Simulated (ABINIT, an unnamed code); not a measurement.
# Rhodium (Fm-3m): electron-phonon coupling, part 2 of 2

Aim: phonons of metallic Rhodium (Fm-3m) and how strongly they couple to the electrons.

ABINIT 10.8.3; DFT PBE, scalar-relativistic, plane waves, PseudoDojo norm-conserving pseudopotentials.

So far, electron-phonon coupling constant: step 10 (coupling on the Fermi surface) 0.396; step 11 (integration Gaussian, broadening 0.005 Ha) 0.393. Also logarithmic mean frequency weighted by the coupling (K): step 10 242; step 11 241. The relaxed cell has a = 3.833 Å (conventional setting).

The database entry behind the starting cell differs from later determinations by our own check (an axis about 0.2 % short against later determinations), so it need not match the best structure at ambient conditions.

**12. Electron-phonon sums**

The same sum with Gaussians of 0.27 eV shows how far λ hangs on the way of summing.

File eph.abi:

```
# electron-phonon driver
optdriver 7
eph_task 1
getwfk_filepath "nscfo_WFK"
getddb_filepath "all_DDB"
getdvdb_filepath "all_DVDB"
ddb_ngqpt 6 6 6
eph_intmeth 1
eph_fsmear 0.01
eph_fsewin 0.15
symdynmat 0
dipdip 0
dipquad 0
quadquad 0
ph_ngqpt 18 18 18
ph_nqshift 1
ph_qshift 0.0 0.0 0.0
ph_intmeth 1
ph_smear 3.0 meV
ph_ndivsm 8
ph_nqpath 3
ph_qpath 
    0.0 0.0 0.0
    0.5 0.0 0.5
    0.625 0.25 0.625
prtphdos 0

# basis, mesh and filling
ecut 40.0
ngkpt 24 24 24
nshiftk 1
shiftk 0.0 0.0 0.0
istwfk *1
occopt 7
tsmear 0.01
nband 15
nstep 100
diemac 1000000.0
prtebands 0
prtgsr 0

# cell and atoms
acell 3*1.0 Angstrom
rprim 
    0.0 1.916672051 1.916672051
    1.916672051 0.0 1.916672051
    1.916672051 1.916672051 0.0
ntypat 1
znucl 45
natom 1
typat 1
xred 
    0.0 0.0 0.0
pp_dirpath "./pseudo"
pseudos "Rh.upf"
```

Started as:

```bash
OMP_NUM_THREADS=1 mpirun -n 16 abinit eph.abi > eph.log
```

This step gave:

- electron-phonon coupling constant: 0.435
- logarithmic mean frequency weighted by the coupling: 238.5 K

Couplings of single modes at the solved wavevectors; frequencies and widths converted from Hartree. Mode couplings, the first 40 of 45 rows:

| q (fractions) | mode | frequency (cm⁻¹) | lambda | linewidth (GHz) |
| --- | --- | --- | --- | --- |
| 0.1667 0 0 | 1 | 74.6 | 0.0957 | 8.38 |
| 0.1667 0 0 | 2 | 74.6 | 0.0957 | 8.38 |
| 0.1667 0 0 | 3 | 145.2 | 0.0552 | 18.3 |
| 0.3333 0 0 | 1 | 113.5 | 0.1831 | 37.13 |
| 0.3333 0 0 | 2 | 113.5 | 0.1831 | 37.13 |
| 0.3333 0 0 | 3 | 218 | 0.0946 | 70.74 |
| 0.5 0 0 | 1 | 133.6 | 0.1615 | 45.36 |
| 0.5 0 0 | 2 | 133.6 | 0.1615 | 45.36 |
| 0.5 0 0 | 3 | 232.9 | 0.0868 | 74.07 |
| 0.1667 0.1667 0 | 1 | 98.7 | 0.0885 | 13.57 |
| 0.1667 0.1667 0 | 2 | 98.7 | 0.0885 | 13.57 |
| 0.1667 0.1667 0 | 3 | 153.4 | 0.0269 | 9.96 |
| 0.3333 0.1667 0 | 1 | 131.8 | 0.1069 | 29.23 |
| 0.3333 0.1667 0 | 2 | 148.6 | 0.0762 | 26.45 |
| 0.3333 0.1667 0 | 3 | 204 | 0.0798 | 52.23 |
| 0.5 0.1667 0 | 1 | 148.7 | 0.1332 | 46.37 |
| 0.5 0.1667 0 | 2 | 155.8 | 0.2048 | 78.26 |
| 0.5 0.1667 0 | 3 | 222.4 | 0.1095 | 85.23 |
| -0.3333 0.1667 0 | 1 | 131.5 | 0.2032 | 55.28 |
| -0.3333 0.1667 0 | 2 | 159.1 | 0.1419 | 56.51 |
| -0.3333 0.1667 0 | 3 | 217.8 | 0.1088 | 81.19 |
| -0.1667 0.1667 0 | 1 | 113.9 | 0.0644 | 13.15 |
| -0.1667 0.1667 0 | 2 | 138.5 | 0.0776 | 23.44 |
| -0.1667 0.1667 0 | 3 | 188.3 | 0.0645 | 35.99 |
| 0.3333 0.3333 0 | 1 | 154.4 | 0.1373 | 51.51 |
| 0.3333 0.3333 0 | 2 | 154.4 | 0.1373 | 51.51 |
| 0.3333 0.3333 0 | 3 | 217.7 | 0.1073 | 80.04 |
| 0.5 0.3333 0 | 1 | 162.4 | 0.1836 | 76.2 |
| 0.5 0.3333 0 | 2 | 180.3 | 0.1878 | 96.08 |
| 0.5 0.3333 0 | 3 | 215.1 | 0.1245 | 90.69 |
| -0.3333 0.3333 0 | 1 | 143.3 | 0.2868 | 92.65 |
| -0.3333 0.3333 0 | 2 | 183.8 | 0.2313 | 123 |
| -0.3333 0.3333 0 | 3 | 186.7 | 0.2741 | 150.3 |
| 0.5 0.5 0 | 1 | 178.1 | 0.1887 | 94.23 |
| 0.5 0.5 0 | 2 | 178.1 | 0.1887 | 94.23 |
| 0.5 0.5 0 | 3 | 224 | 0.1479 | 116.9 |
| 0.5 0.3333 0.1667 | 1 | 165.6 | 0.1197 | 51.68 |
| 0.5 0.3333 0.1667 | 2 | 169.8 | 0.1432 | 64.93 |
| 0.5 0.3333 0.1667 | 3 | 211.5 | 0.0994 | 69.95 |
| -0.3333 0.3333 0.1667 | 1 | 168.7 | 0.1883 | 84.37 |

ω_log is not in the output file: it is worked out here from the mode couplings with the weights of the stars. The run also writes an interpolated α²F; it is smeared by 3 meV, which distorts soft spectra, and is not used here.

λ sums to 0.43 on the q mesh, where the acoustic modes at Γ count as zero, against 0.40 by tetrahedra; the strongest single coupling, 0.29, is that of mode 1 at q = (-0.3333 0.3333 0).

**13. The ways of summing compared**

On a dense enough mesh, tetrahedra and narrow Gaussians give the same coupling.

λ by way of summing:

| Fermi-surface sums | lambda (q mesh) | ω_log (K) |
| --- | --- | --- |
| tetrahedra | 0.3963 | 241.6 |
| Gaussian 0.005 Ha | 0.3934 | 240.6 |
| Gaussian 0.01 Ha | 0.435 | 238.5 |

On the q mesh λ spans 0.39 to 0.43, so the totals agree within 11 %; the q mesh is not tested by this.

**14. An estimate of Tc**

The McMillan formula in Allen and Dynes' form turns λ and ω_log into an estimate; the Coulomb term μ* isn't computed, so a range is typed.

From lambda and omega_log of the tetrahedron sum on the q mesh; mu* is typed. Tc by μ*:

| mu* | Tc (K) |
| --- | --- |
| 0.1 | 0.962 |
| 0.13 | 0.41 |
| 0.16 | 0.127 |

With λ = 0.40 (the sum on the mesh) the estimate falls from 0.96 to 0.13 K over the range of μ*; Tc hangs exponentially on λ, whose q mesh was not tested.

**15. A second program**

A second program on the same cell, potentials, cutoff and meshes tests the implementation of the phonon response, not its convergence. Its couplings are summed in its own way.

This step: DFT PBE, scalar-relativistic, plane waves, PseudoDojo norm-conserving pseudopotentials (unnamed code).

File input.yaml:

```yaml
crystal:
  lattice:
    - [0.0, 1.9166720513, 1.9166720513]
    - [1.9166720513, 0.0, 1.9166720513]
    - [1.9166720513, 1.9166720513, 0.0]
  atoms:
    - { symbol: Rh, position: [0.0, 0.0, 0.0] }
kpoints:
  mp_grid: { grid: [12, 12, 12] }
hamiltonian:
  xc: pbe
  pseudopotentials: { kind: nc, accuracy: standard }
scf:
  occupations: { method: gaussian, width: 0.27211 }
output:
  eigenvalues: true
basis:
  ecutwfc: 1088.455
phonons:
  method: dfpt
  qmesh: [6, 6, 6]
  temperatures: { t_max: 1000, t_step: 50 }
  qpath:
    path:
      - [[0.0, 0.0, 0.0], [0.5, 0.0, 0.5], [0.625, 0.25, 0.625]]
      - [[0.375, 0.375, 0.75], [0.0, 0.0, 0.0], [0.5, 0.5, 0.5], [0.5, 0.25, 0.75], [0.5, 0.0, 0.5]]
    npoints: 10
  electrical_resistivity: { temperatures: [77, 300], mesh: [24, 24, 24] }
```

Started as:

```bash
dft run input.yaml --threads 16 --pin off --max-ram 32768MiB --backend cpu --events-out ev --progress --plain --runs-dir out
```

Elapsed: 2.6 min, on 16 threads; peak memory 6.9 GiB; 36 min of CPU time.

Numbers from this step:

```yaml
sum_rule_residual_before_enforcement: 4.39e-4 eV/Å²
mean_frequency: 168.8 cm⁻¹
debye_temperature_second_moment: 320 K
logarithmic_mean_frequency: 164.4 cm⁻¹
electron_phonon_coupling_constant: 0.3861
logarithmic_mean_frequency_weighted_by_the_coupling: 240.2 K
lowest_mode_on_the_q_mesh_acoustic_ones_at_the_zone_centre_apart: 74.59 cm⁻¹
zero_point_energy_per_atom: 31.39 meV
heat_capacity_at_300_k: 23.57 J/(mol atoms K)
vibrational_entropy_at_300_k: 31.58 J/(mol atoms K)
```

Alpha^2 F against phonon energy; read off at these points:

| phonon energy (meV) | alpha^2 F |
| --- | --- |
| 2.0 | 0 |
| 3.0 | 1.0e-4 |
| 4.0 | 3.0e-4 |
| 5.0 | 4.8e-4 |
| 6.0 | 7.0e-4 |
| 7.0 | 0.0011 |
| 8.0 | 0.00164 |
| 9.0 | 0.00255 |
| 10.0 | 0.00454 |
| 11.0 | 0.0084 |
| 12.0 | 0.0162 |
| 13.0 | 0.0279 |
| 14.0 | 0.0426 |
| 15.0 | 0.0631 |
| 16.0 | 0.0990 |
| 17.0 | 0.177 |
| 18.0 | 0.238 |
| 19.0 | 0.318 |
| 20.0 | 0.456 |
| 21.0 | 0.597 |
| 21.5 | 0.776 |
| 22.0 | 0.387 |
| 23.0 | 0.281 |
| 24.0 | 0.133 |
| 25.0 | 0.258 |
| 26.0 | 0.322 |
| 26.7 | 0.520 |
| 27.0 | 0.436 |
| 28.0 | 0.0961 |

**16. The two compared: ABINIT PseudoDojo and the unnamed code, PseudoDojo**

Numbers from this step:

- root-mean-square difference: 0.13 cm⁻¹
- largest difference: 0.24 cm⁻¹
- root-mean-square difference on the path: 0 cm⁻¹
- largest difference on the path: 0.1 cm⁻¹

The 12 of 45 modes that differ most. Frequencies side by side:

| q (reciprocal lattice) | mode | ABINIT PseudoDojo (cm⁻¹) | unnamed code, PseudoDojo (cm⁻¹) |
| --- | --- | --- | --- |
| 0.1667 0 0 | 1 | 74.83 | 74.59 |
| 0.1667 0 0 | 2 | 74.83 | 74.59 |
| 0.3333 0 0 | 1 | 113.7 | 113.5 |
| 0.3333 0 0 | 2 | 113.7 | 113.5 |
| 0.5 0 0 | 1 | 133.7 | 133.6 |
| 0.5 0 0 | 2 | 133.7 | 133.6 |
| 0.1667 0.1667 0 | 1 | 98.91 | 98.73 |
| 0.1667 0.1667 0 | 2 | 98.91 | 98.73 |
| 0.3333 0.1667 0 | 1 | 131.9 | 131.8 |
| 0.5 0.1667 0 | 1 | 148.9 | 148.7 |
| -0.3333 0.1667 0 | 2 | 159.2 | 159 |
| -0.1667 0.1667 0 | 2 | 138.7 | 138.5 |

The two runs side by side. Further quantities:

| quantity | ABINIT PseudoDojo | unnamed code, PseudoDojo |
| --- | --- | --- |
| λ | 0.3963 | 0.386 |
| ω_log (K) | 241.6 | 240.2 |

The interpolated bands of the two lie on top of each other.

At the solved wavevectors the largest difference (acoustic modes at Γ apart) is 0.1 % of the highest mode; λ differs by 2.7 %.

**17. Results**

```json
{"space group after relaxation": "Fm-3m", "volume per atom": "14.1 Å³", "q mesh": "6×6×6", "lowest mode on the q mesh (acoustic ones at the zone centre apart)": "74.8 cm⁻¹", "zero-point energy per atom": "31.4 meV", "heat capacity at 300 K": "23.6 J/(mol atoms K)", "vibrational entropy at 300 K": "31.6 J/(mol atoms K)", "electron-phonon coupling constant": "0.396", "logarithmic mean frequency weighted by the coupling": "241.6 K", "density of states at the Fermi level": "1.35 states/eV/cell", "imaginary modes on the q mesh": "none", "largest difference from the unnamed code, PseudoDojo": "0.24 cm⁻¹"}
```

The electron-phonon coupling of Rhodium (Fm-3m) is weak, λ = 0.40 with ω_log = 242 K, which gives an estimated Tc of 0.41 K at μ* = 0.13; the meshes were not tested. Rhodium (Fm-3m) is dynamically stable on the 6×6×6 mesh; its spectrum reaches 233 cm⁻¹. The base run prints -1.2 GPa, mostly the error of a finite basis; the relaxation, with a smoothed and higher cutoff, had brought the cell to rest. λ is 0.40 by tetrahedra on the dense mesh and 0.39 by the unnamed code's sums without a broadening; neither is converged in the meshes. ABINIT PseudoDojo and the unnamed code, PseudoDojo agree to 0.24 cm⁻¹ (0.1 % of the highest mode compared) on all solved modes but the acoustic ones at Γ. These are harmonic frequencies at zero temperature: anharmonic shifts and linewidths and thermal expansion are left out. In a metal the frequencies hang on the k mesh and the smearing, most of all near Kohn anomalies. The unnamed code warns that the cutoff lies 9 % under the one recommended for these files; agreement at one cutoff is not convergence.

[Host names and launcher messages were left out of these logs when they were recorded.]

[Logs are printed without paths, hosts, clocks, repeated set-up lines and the standing remarks that a program may print on its own settings, such as how far it seeks lower states.]

[Hosts, paths, dates, database ids (printed as entryN), source tags and the programs' standing remarks are cut or masked in the printed files.]
